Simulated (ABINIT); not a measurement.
# Barium (Im-3m): phonons and their coupling to the electrons, part 2 of 5

Aim: phonons of metallic Barium (Im-3m) and how strongly they couple to the electrons.

ABINIT 10.8.3; DFT PBE, scalar-relativistic, plane waves, PseudoDojo norm-conserving pseudopotentials.

So far. Step 3 (Relaxing the cell and atoms): The volume changes by +0.9 % in this run and stands +0.9 % from the first cell. The relaxed cell has a = 5.028 Å (conventional setting).

The database entry behind the starting cell differs from later determinations by our own check (0.1 to 0.3 % short, probably kX units), so it need not match the best structure at ambient conditions.

## (5) Linear response at Γ

At q = 0 one unit cell holds all displacements. The response is solved for single atoms along the cell's directions, and symmetry skips those that follow from others. The crystal is treated as a metal, which screens a static field, so no field response is asked.

Input file dfpt_gamma.abi:

```

# common to the responses
getwfk_filepath "gso_WFK"
kptopt 2
nqpt 1
qpt 0.0 0.0 0.0
asr 0
chneut 0

# displacements
rfphon 1
rfatpol 1 1
rfdir 1 1 1
tolvrs 1.0d-10
prtwf 0
prtpot 1

# basis, mesh and filling
ecut 21.5
ngkpt 8 8 8
nshiftk 1
shiftk 0.0 0.0 0.0
istwfk *1
occopt 7
tsmear 0.01
nband 11
nstep 100
diemac 1000000.0
prtebands 0
prtgsr 0

# cell and atoms
acell 3*1.0 Angstrom
rprim 
    -2.514019909 2.514019909 2.514019909
    2.514019909 -2.514019909 2.514019909
    2.514019909 2.514019909 -2.514019909
ntypat 1
znucl 56
natom 1
typat 1
xred 
    0.0 0.0 0.0
pp_dirpath "./pseudo"
pseudos "Ba.upf"
```

The run is started by

```console
$ OMP_NUM_THREADS=1 mpirun -n 4 abinit dfpt_gamma.abi > dfpt_gamma.log
```

Numbers of over 12 decimals in the logs are rounded to 6 here.

dfpt_gamma.abo, the main output file:

```text
[banners, grids, parts of the stress and lines that vanish by symmetry left out]
- input  file    -> dfpt_gamma.abi
- output file    -> dfpt_gamma.abo
- root for input  files -> dfpt_gammai
- root for output files -> dfpt_gammao

 Symmetries : space group Im -3 m (#229); Bravais cI (body-center cubic)
================================================================================
 Values of the parameters that define the memory need of the present run (RF).
     intxc =       0      iscf =       7    lmnmax =       6     lnmax =       6
     mgfft =      36  mpssoang =       3    mqgrid =    3001     natom =       1
  nloc_mem =       1    nspden =       1   nspinor =       1    nsppol =       1
      nsym =      48    n1xccc =    2501    ntypat =       1    occopt =       7
   xclevel =       2
-    mband =          11        mffmem =           1         mkmem =          65
-   mkqmem =          65        mk1mem =          65           mpw =        2093
      nfft =       46656          nkpt =         260
- my_mband =          11
================================================================================
================================================================================

--------------------------------------------------------------------------------
------------- Echo of variables that govern the present computation ------------
--------------------------------------------------------------------------------
-
- outvars: echo of selected default values
-   iomode0 =  0 , fftalg0 =312 , wfoptalg0 =  0
-
- outvars: echo of global parameters not present in the input file
-  max_nthreads =    1
-
 -outvars: echo values of preprocessed input variables --------
            acell      1.8897261259E+00  1.8897261259E+00  1.8897261259E+00 Bohr
              amu      1.37327000E+02
              asr           0
           chneut           0
             ecut      2.15000000E+01 Hartree
-          fftalg         312
           istwfk        1    0    0    0    1    0    0    0    0    0
                         0    0    0    0    0    0    0    0    0    0
                         0    0    0    0    0    0    0    0    0    1
                         0    0    0    1    0    0    0    0    0    0
                         0    0    0    0    0    0    0    0    0    0
                       outvar_i_n : Printing only first  50 k-points.
              ixc     -101130
              kpt      0.00000000E+00  0.00000000E+00  0.00000000E+00
                       1.25000000E-01  0.00000000E+00  0.00000000E+00
                       2.50000000E-01  0.00000000E+00  0.00000000E+00
                       3.75000000E-01  0.00000000E+00  0.00000000E+00
                       [...]
                       outvar_i_n : Printing only first  50 k-points.
           kptopt           2
         kptrlatt        8    0    0      0    8    0      0    0    8
          kptrlen      6.58291419E+01
P           mkmem          65
P          mkqmem          65
P          mk1mem          65
            natom           1
            nband          11
           nbdbuf           2
            ngfft          36      36      36
             nkpt         260
             nqpt           1
            nstep         100
             nsym          48
           ntypat           1
              occ      2.000000  2.000000  2.000000  2.000000  2.000000  0.000000
                       0.000000  0.000000  0.000000  0.000000  0.000000
                       2.000000  2.000000  2.000000  2.000000  2.000000  0.000000
                       0.000000  0.000000  0.000000  0.000000  0.000000
                       [...]
                       prtocc : prtvol=0, do not print more k-points.
           occopt           7
        optdriver           1
        prtebands           0
           prtgsr           0
           prtpot           1
            prtwf           0
           rfphon           1
            rprim     -2.5140199090E+00  2.5140199090E+00  2.5140199090E+00
                       2.5140199090E+00 -2.5140199090E+00  2.5140199090E+00
                       2.5140199090E+00  2.5140199090E+00 -2.5140199090E+00
          spgroup         229
           symrel      1  0  0   0  1  0   0  0  1      -1  0  0   0 -1  0   0  0 -1
                      -1 -1 -1   0  0  1   0  1  0       1  1  1   0  0 -1   0 -1  0
                       0  1  0   1  0  0  -1 -1 -1       0 -1  0  -1  0  0   1  1  1
                       0  0  1  -1 -1 -1   1  0  0       0  0 -1   1  1  1  -1  0  0
                       [...]
           tolvrs      1.00000000E-10
            typat      1
              wtk        0.00195    0.00391    0.00391    0.00391    0.00195    0.00391
                         0.00391    0.00391    0.00391    0.00391    0.00391    0.00391
                         0.00391    0.00391    0.00391    0.00391    0.00391    0.00391
                         0.00391    0.00391    0.00391    0.00391    0.00391    0.00391
                       [...]
                       outvars : Printing only first  50 k-points.
            znucl       56.00000

================================================================================

 chkinp: Checking input parameters for consistency.

================================================================================
== DATASET  1 ==================================================================
-   mpi_nproc: 4, omp_nthreads: 1 (-1 if OMP is not activated)

--- !DatasetInfo
iteration_state: {dtset: 1, }
dimensions: {natom: 1, nkpt: 260, mband: 11, nsppol: 1, nspinor: 1, nspden: 1, mpw: 2093, }
cutoff_energies: {ecut:  21.5, pawecutdg:  -1.0, }
electrons: {nelect:   1.00000000E+01, charge:   0.00000000E+00, occopt:   7.00000000E+00, tsmear:   1.00000000E-02, }
meta: {optdriver: 1, rfphon: 1, }
...

 mkfilename: getwfk from: gso_WFK

 Real(R)+Recip(G) space primitive vectors, cartesian coordinates (Bohr,Bohr^-1):
 R(1)= -4.7508091  4.7508091  4.7508091  G(1)=  0.0000000  0.1052452  0.1052452
 R(2)=  4.7508091 -4.7508091  4.7508091  G(2)=  0.1052452  0.0000000  0.1052452
 R(3)=  4.7508091  4.7508091 -4.7508091  G(3)=  0.1052452  0.1052452  0.0000000
 Unit cell volume ucvol=  4.2890660E+02 bohr^3
 Angles (23,13,12)=  1.09471221E+02  1.09471221E+02  1.09471221E+02 degrees
 setup1 : take into account q-point for computing boxcut.

 getcut: wavevector=  0.0000  0.0000  0.0000  ngfft=  36  36  36
         ecut(hartree)=     21.500   => boxcut(ratio)=   2.09599

--- Pseudopotential description ------------------------------------------------
- pspini: atom type   1  psp file is ./pseudo/Ba.upf

   2.67515015E+02                                ecore*ucvol(ha*bohr**3)
--------------------------------------------------------------------------------

 ==>  initialize data related to q vector <==

 The list of irreducible perturbations for this q vector is:
    1)    idir= 1    ipert=   1

================================================================================

 The perturbation idir=   2  ipert=   1 is
 symmetric of a previously calculated perturbation.
 So, its SCF calculation is not needed.

 The perturbation idir=   3  ipert=   1 is
 symmetric of a previously calculated perturbation.
 So, its SCF calculation is not needed.

--------------------------------------------------------------------------------
 Perturbation wavevector (in red.coord.)   0.000000  0.000000  0.000000
 Perturbation : displacement of atom   1   along direction   1
 Found     6 symmetries that leave the perturbation invariant.
 symkpt : the number of k-points, thanks to the symmetries,
 is reduced to    65 .

--------------------------------------------------------------------------------

--------------------------------------------------------------------------------

 dfpt_looppert : total number of electrons, from k and k+q
  fully or partially occupied states are    1.000000E+01 and    1.000000E+01.
 Initialisation of the first-order wave-functions :
  ireadwf=   0

--- !BeginCycle
iteration_state: {dtset: 1, }
solver: {iscf: 7, nstep: 100, nline: 4, wfoptalg: 0, }
tolerances: {tolvrs: 1.00E-10, }
...

     iter   2DEtotal(Ha)        deltaE(Ha) residm    vres2
-ETOT  1  0.131776     -8.634E+02 1.982E+00 5.506E+01
 ETOT  2  1.16650063729651E-03 -1.306E-01 9.249E-03 5.817E+00
 ETOT  3 -9.91860224388574E-05 -1.266E-03 3.570E-04 4.026E-01
 ETOT  4 -2.39879047043701E-04 -1.407E-04 4.665E-04 4.429E-02
 ETOT  5 -2.49745817185953E-04 -9.867E-06 2.433E-05 1.270E-03
 ETOT  6 -2.50066168959506E-04 -3.204E-07 2.573E-05 8.885E-06
 ETOT  7 -2.50068827071459E-04 -2.658E-09 3.031E-06 6.602E-08
 ETOT  8 -2.50068844465545E-04 -1.739E-11 2.689E-06 7.688E-10
 ETOT  9 -2.50068859585895E-04 -1.512E-11 3.922E-07 1.880E-11

 At SCF step    9       vres2   =  1.88E-11 < tolvrs=  1.00E-10 =>converged.
================================================================================

 ----iterations are completed or convergence reached----

 Mean square residual over all n,k,spin=   82.844E-11; max=  39.223E-08

 Thirteen components of 2nd-order total energy (hartree) are
 1,2,3: 0th-order hamiltonian combined with 1st-order wavefunctions
     kin0=   5.86371515E+02 eigvalue=   8.66762603E+01  local=  -4.44775957E+02
 4,5,6: 1st-order hamiltonian combined with 1st and 0th-order wfs
 loc psp =  -7.22865123E+02  Hartree=   2.27811172E+02     xc=  -7.86100308E+01
 note that "loc psp" includes a xc core correction that could be resolved
 7,8,9: eventually, occupation + non-local contributions
    edocc=   1.22862694E+02     enl0=   3.63162229E+02   enl1=  -1.00413064E+03
 1-9 gives the relaxation energy (to be shifted if some occ is /=2.0)
   erelax=  -8.63497884E+02
 10,11,12 Non-relaxation  contributions : frozen-wavefunctions and Ewald
 fr.local=   3.76624286E+02 fr.nonlo=   5.02065168E+02  Ewald=   0.00000000E+00
 13,14 Frozen wf xc core corrections (1) and (2)
 frxc 1  =  -9.30441916E+01  frxc 2 =   7.78523723E+01
 Resulting in :
 2DEtotal=   -0.2500688595E-03 Ha. Also 2DEtotal=   -0.680472032319E-02 eV
    (2DErelax=   -8.6349788414E+02 Ha. 2DEnonrelax=    8.6349763408E+02 Ha)
    (  non-var. 2DEtotal :   -2.4916935341E-04 Ha)

================================================================================

 ---- first-order wavefunction calculations are completed ----

 ==> Compute Derivative Database <==

  2nd-order matrix (non-cartesian coordinates, masses not included,
   asr not included )
     j1       j2             matrix element
  dir pert dir pert     real part     imaginary part

   1    1   1    1        -0.0002491687         0.0000000000
   1    1   2    1         0.0000830562         0.0000000000
   1    1   3    1         0.0000830562         0.0000000000
   1    1   2    3         0.0000000000         0.0000000000
   1    1   3    3         0.0000000000         0.0000000000

   2    1   1    1         0.0000830562         0.0000000000
   2    1   2    1        -0.0002491687         0.0000000000
   2    1   3    1         0.0000830562         0.0000000000
   2    1   1    3         0.0000000000         0.0000000000
   2    1   3    3         0.0000000000         0.0000000000

   3    1   1    1         0.0000830562         0.0000000000
   3    1   2    1         0.0000830562         0.0000000000
   3    1   3    1        -0.0002491687         0.0000000000
   3    1   1    3         0.0000000000         0.0000000000
   3    1   2    3         0.0000000000         0.0000000000

   1    3   2    1         0.0000000000         0.0000000000
   1    3   3    1         0.0000000000         0.0000000000

   2    3   1    1         0.0000000000         0.0000000000
   2    3   3    1         0.0000000000         0.0000000000

   3    3   1    1         0.0000000000         0.0000000000
   3    3   2    1         0.0000000000         0.0000000000

  Dynamical matrix, in cartesian coordinates,
   if specified in the inputs, asr has been imposed
     j1       j2             matrix element
  dir pert dir pert     real part    imaginary part

   1    1   1    1        -0.0000036799         0.0000000000
   1    1   2    1        -0.0000000000         0.0000000000
   1    1   3    1        -0.0000000000         0.0000000000

   2    1   1    1        -0.0000000000         0.0000000000
   2    1   2    1        -0.0000036799         0.0000000000
   2    1   3    1        -0.0000000000         0.0000000000

   3    1   1    1        -0.0000000000         0.0000000000
   3    1   2    1        -0.0000000000         0.0000000000
   3    1   3    1        -0.0000036799         0.0000000000

  Phonon wavevector (reduced coordinates) :  0.00000  0.00000  0.00000
 Phonon energies in Hartree :
  -3.834074E-06 -3.834074E-06 -3.834074E-06
 Phonon frequencies in cm-1    :
- -8.414820E-01 -8.414820E-01 -8.414819E-01

== END DATASET(S) ==============================================================
================================================================================

 -outvars: echo values of variables after computation
            acell      1.8897261259E+00  1.8897261259E+00  1.8897261259E+00 Bohr
           etotal     -2.5006885959E-04
            fcart      0.0000000000E+00  0.0000000000E+00  0.0000000000E+00
           strten      0.0000000000E+00  0.0000000000E+00  0.0000000000E+00
================================================================================
```

The job ended after 9.6 s (4 MPI ranks of Arm Neoverse V2, shared host; 38 s of CPU time).

With one atom there are acoustic modes alone, which should vanish; they come out at 0.84 cm⁻¹ in size, the error that the sum rule removes later.

## (6) Phonons on a q mesh

Linear response treats each wavevector of the 4×4×4 mesh in the unit cell; the first-order potentials are kept for the electron-phonon matrix elements.

Input file dfpt_q.abi:

```
ndtset 7

# wavevectors
qpt1 0.25 0.0 0.0
qpt2 0.5 0.0 0.0
qpt3 0.25 0.25 0.0
qpt4 0.25 0.25 0.25
qpt5 -0.25 0.25 0.25
qpt6 0.5 0.5 0.25
qpt7 0.5 0.5 0.5

# displacements
getwfk_filepath "gso_WFK"
getwfq_filepath "gso_WFK"
kptopt 3
nqpt 1
rfphon 1
rfatpol 1 1
rfdir 1 1 1
tolvrs 1.0d-10
prtwf 0
prtpot 1

# basis, mesh and filling
ecut 21.5
ngkpt 8 8 8
nshiftk 1
shiftk 0.0 0.0 0.0
istwfk *1
occopt 7
tsmear 0.01
nband 11
nstep 100
diemac 1000000.0
prtebands 0
prtgsr 0

# cell and atoms
acell 3*1.0 Angstrom
rprim 
    -2.514019909 2.514019909 2.514019909
    2.514019909 -2.514019909 2.514019909
    2.514019909 2.514019909 -2.514019909
ntypat 1
znucl 56
natom 1
typat 1
xred 
    0.0 0.0 0.0
pp_dirpath "./pseudo"
pseudos "Ba.upf"
```

The run is started by

```console
$ OMP_NUM_THREADS=1 mpirun -n 4 abinit dfpt_q.abi > dfpt_q.log
```

dfpt_q.abo, the main output file:

```text
[banners, grids, parts of the stress and lines that vanish by symmetry left out]
- input  file    -> dfpt_q.abi
- output file    -> dfpt_q.abo
- root for input  files -> dfpt_qi
[...]
DATASET    1 : space group Im -3 m (#229); Bravais cI (body-center cubic)
[...]
nfft =       46656          nkpt =         512
[...]
DATASET    2 : space group Im -3 m (#229); Bravais cI (body-center cubic)
[...]
nfft =       46656          nkpt =         512
[...]
DATASET    3 : space group Im -3 m (#229); Bravais cI (body-center cubic)
[...]
nfft =       46656          nkpt =         512
[...]
DATASET    4 : space group Im -3 m (#229); Bravais cI (body-center cubic)
[...]
nfft =       46656          nkpt =         512
[...]
DATASET    5 : space group Im -3 m (#229); Bravais cI (body-center cubic)
[...]
nfft =       46656          nkpt =         512
[...]
DATASET    6 : space group Im -3 m (#229); Bravais cI (body-center cubic)
[...]
nfft =       46656          nkpt =         512
[...]
DATASET    7 : space group Im -3 m (#229); Bravais cI (body-center cubic)
[...]
nfft =       46656          nkpt =         512
[...]
== DATASET  1 ==================================================================
[...]
cutoff_energies: {ecut:  21.5, pawecutdg:  -1.0, }
[...]
Perturbation : displacement of atom   1   along direction   1
[...]
-ETOT  1   25.100549824792     -9.656E+02 1.998E+00 6.065E+05
 ETOT  2   4.329667     -2.077E+01 5.959E-02 8.850E+04
 ETOT  3  0.769811     -3.560E+00 1.211E-03 5.399E+01
 ETOT  4  0.765373     -4.438E-03 1.671E-04 3.650E+00
 ETOT  5  0.765102     -2.705E-04 9.073E-06 5.771E-02
[...]
At SCF step   12       vres2   =  8.44E-12 < tolvrs=  1.00E-10 =>converged.
[...]
Perturbation : displacement of atom   1   along direction   2
[...]
-ETOT  1  0.352398     -8.682E+02 1.984E+00 5.442E+01
[...]
At SCF step   11       vres2   =  2.67E-11 < tolvrs=  1.00E-10 =>converged.
[...]
Phonon wavevector (reduced coordinates) :  0.25000  0.00000  0.00000
 Phonon energies in Hartree :
[...]
Phonon frequencies in cm-1    :
-  1.680928E+01  3.602260E+01  5.111685E+01
[...]
== DATASET  2 ==================================================================
[...]
cutoff_energies: {ecut:  21.5, pawecutdg:  -1.0, }
[...]
Perturbation : displacement of atom   1   along direction   1
[...]
-ETOT  1   6.273081     -9.792E+02 1.941E+00 2.915E+04
[...]
At SCF step   11       vres2   =  1.96E-11 < tolvrs=  1.00E-10 =>converged.
[...]
Perturbation : displacement of atom   1   along direction   2
[...]
-ETOT  1  0.577773     -8.732E+02 1.984E+00 6.152E+01
[...]
At SCF step   10       vres2   =  1.65E-11 < tolvrs=  1.00E-10 =>converged.
[...]
Phonon wavevector (reduced coordinates) :  0.50000  0.00000  0.00000
 Phonon energies in Hartree :
[...]
Phonon frequencies in cm-1    :
-  2.345397E+01  5.158732E+01  7.336022E+01
[...]
== DATASET  3 ==================================================================
[...]
cutoff_energies: {ecut:  21.5, pawecutdg:  -1.0, }
[...]
Perturbation : displacement of atom   1   along direction   1
[...]
-ETOT  1   3.370083     -9.220E+02 2.000E+00 1.808E+04
[...]
Perturbation : displacement of atom   1   along direction   3
[...]
-ETOT  1  0.599272     -8.733E+02 1.985E+00 1.214E+02
[...]
Phonon wavevector (reduced coordinates) :  0.25000  0.25000  0.00000
 Phonon energies in Hartree :
[...]
Phonon frequencies in cm-1    :
-  3.409653E+01  5.318653E+01  6.821805E+01
[...]
== DATASET  4 ==================================================================
[...]
cutoff_energies: {ecut:  21.5, pawecutdg:  -1.0, }
[...]
Perturbation : displacement of atom   1   along direction   1
[...]
-ETOT  1   2.082693     -9.275E+02 2.005E+00 3.775E+03
[...]
Phonon wavevector (reduced coordinates) :  0.25000  0.25000  0.25000
 Phonon energies in Hartree :
[...]
Phonon frequencies in cm-1    :
-  5.586615E+01  5.586615E+01  5.586615E+01
[...]
== DATASET  5 ==================================================================
[...]
cutoff_energies: {ecut:  21.5, pawecutdg:  -1.0, }
[...]
Perturbation : displacement of atom   1   along direction   1
[...]
-ETOT  1   8.032642     -9.216E+02 1.993E+00 8.843E+04
[...]
Phonon wavevector (reduced coordinates) : -0.25000  0.25000  0.25000
 Phonon energies in Hartree :
[...]
Phonon frequencies in cm-1    :
-  4.677539E+01  5.042991E+01  5.042991E+01
[...]
== DATASET  6 ==================================================================
[...]
cutoff_energies: {ecut:  21.5, pawecutdg:  -1.0, }
[...]
Perturbation : displacement of atom   1   along direction   1
[...]
-ETOT  1   3.091693     -9.512E+02 1.998E+00 6.514E+03
[...]
Perturbation : displacement of atom   1   along direction   3
[...]
-ETOT  1   1.599684     -9.033E+02 1.988E+00 2.805E+03
[...]
At SCF step   11       vres2   =  1.23E-11 < tolvrs=  1.00E-10 =>converged.
[...]
Phonon wavevector (reduced coordinates) :  0.50000  0.50000  0.25000
 Phonon energies in Hartree :
[...]
Phonon frequencies in cm-1    :
-  4.591218E+01  6.220869E+01  7.346029E+01
[...]
== DATASET  7 ==================================================================
[...]
cutoff_energies: {ecut:  21.5, pawecutdg:  -1.0, }
[...]
Perturbation : displacement of atom   1   along direction   1
[...]
-ETOT  1   2.101538     -9.275E+02 1.987E+00 2.884E+02
[...]
ETOT  8   1.909567     -7.674E-11 8.794E-13 2.635E-09
 ETOT  9   1.909567     -2.603E-11 1.145E-14 4.489E-11
 At SCF step    9       vres2   =  4.49E-11 < tolvrs=  1.00E-10 =>converged.
[...]
Phonon wavevector (reduced coordinates) :  0.50000  0.50000  0.50000
 Phonon energies in Hartree :
[...]
Phonon frequencies in cm-1    :
-  7.366574E+01  7.366574E+01  7.366574E+01
[...]
fcart7     0.0000000000E+00  0.0000000000E+00  0.0000000000E+00
       
================================================================================
```

Elapsed: 10 min, on 4 MPI ranks; 40 min of CPU time.

Read from the output:

| Quantity | Value |
| --- | --- |
| lowest mode on the q mesh (acoustic ones at the zone centre apart) | 16.81 cm⁻¹ |

Frequencies (cm⁻¹) before the sum rule at the irreducible wavevectors but Γ, which is solved apart; negative means imaginary. Frequencies by wavevector:

```
  q (fractions)  star  mode 1  mode 2  mode 3
       0.25 0 0    12   16.81   36.02   51.12
        0.5 0 0     6   23.45   51.59   73.36
    0.25 0.25 0    24    34.1   53.19   68.22
 0.25 0.25 0.25     2   55.87   55.87   55.87
-0.25 0.25 0.25     6   46.78   50.43   50.43
   0.5 0.5 0.25    12   45.91   62.21   73.46
    0.5 0.5 0.5     1   73.67   73.67   73.67
```

(Part 2 of 5 ends here.)

[Host names and launcher messages were left out of these logs when they were recorded.]

[Logs are printed without paths, hosts, clocks, repeated set-up lines and the standing remarks that a program may print on its own settings, such as how far it seeks lower states.]

[Hosts, paths, dates, database ids (printed as entryN), source tags and the programs' standing remarks are cut or masked in the printed files.]
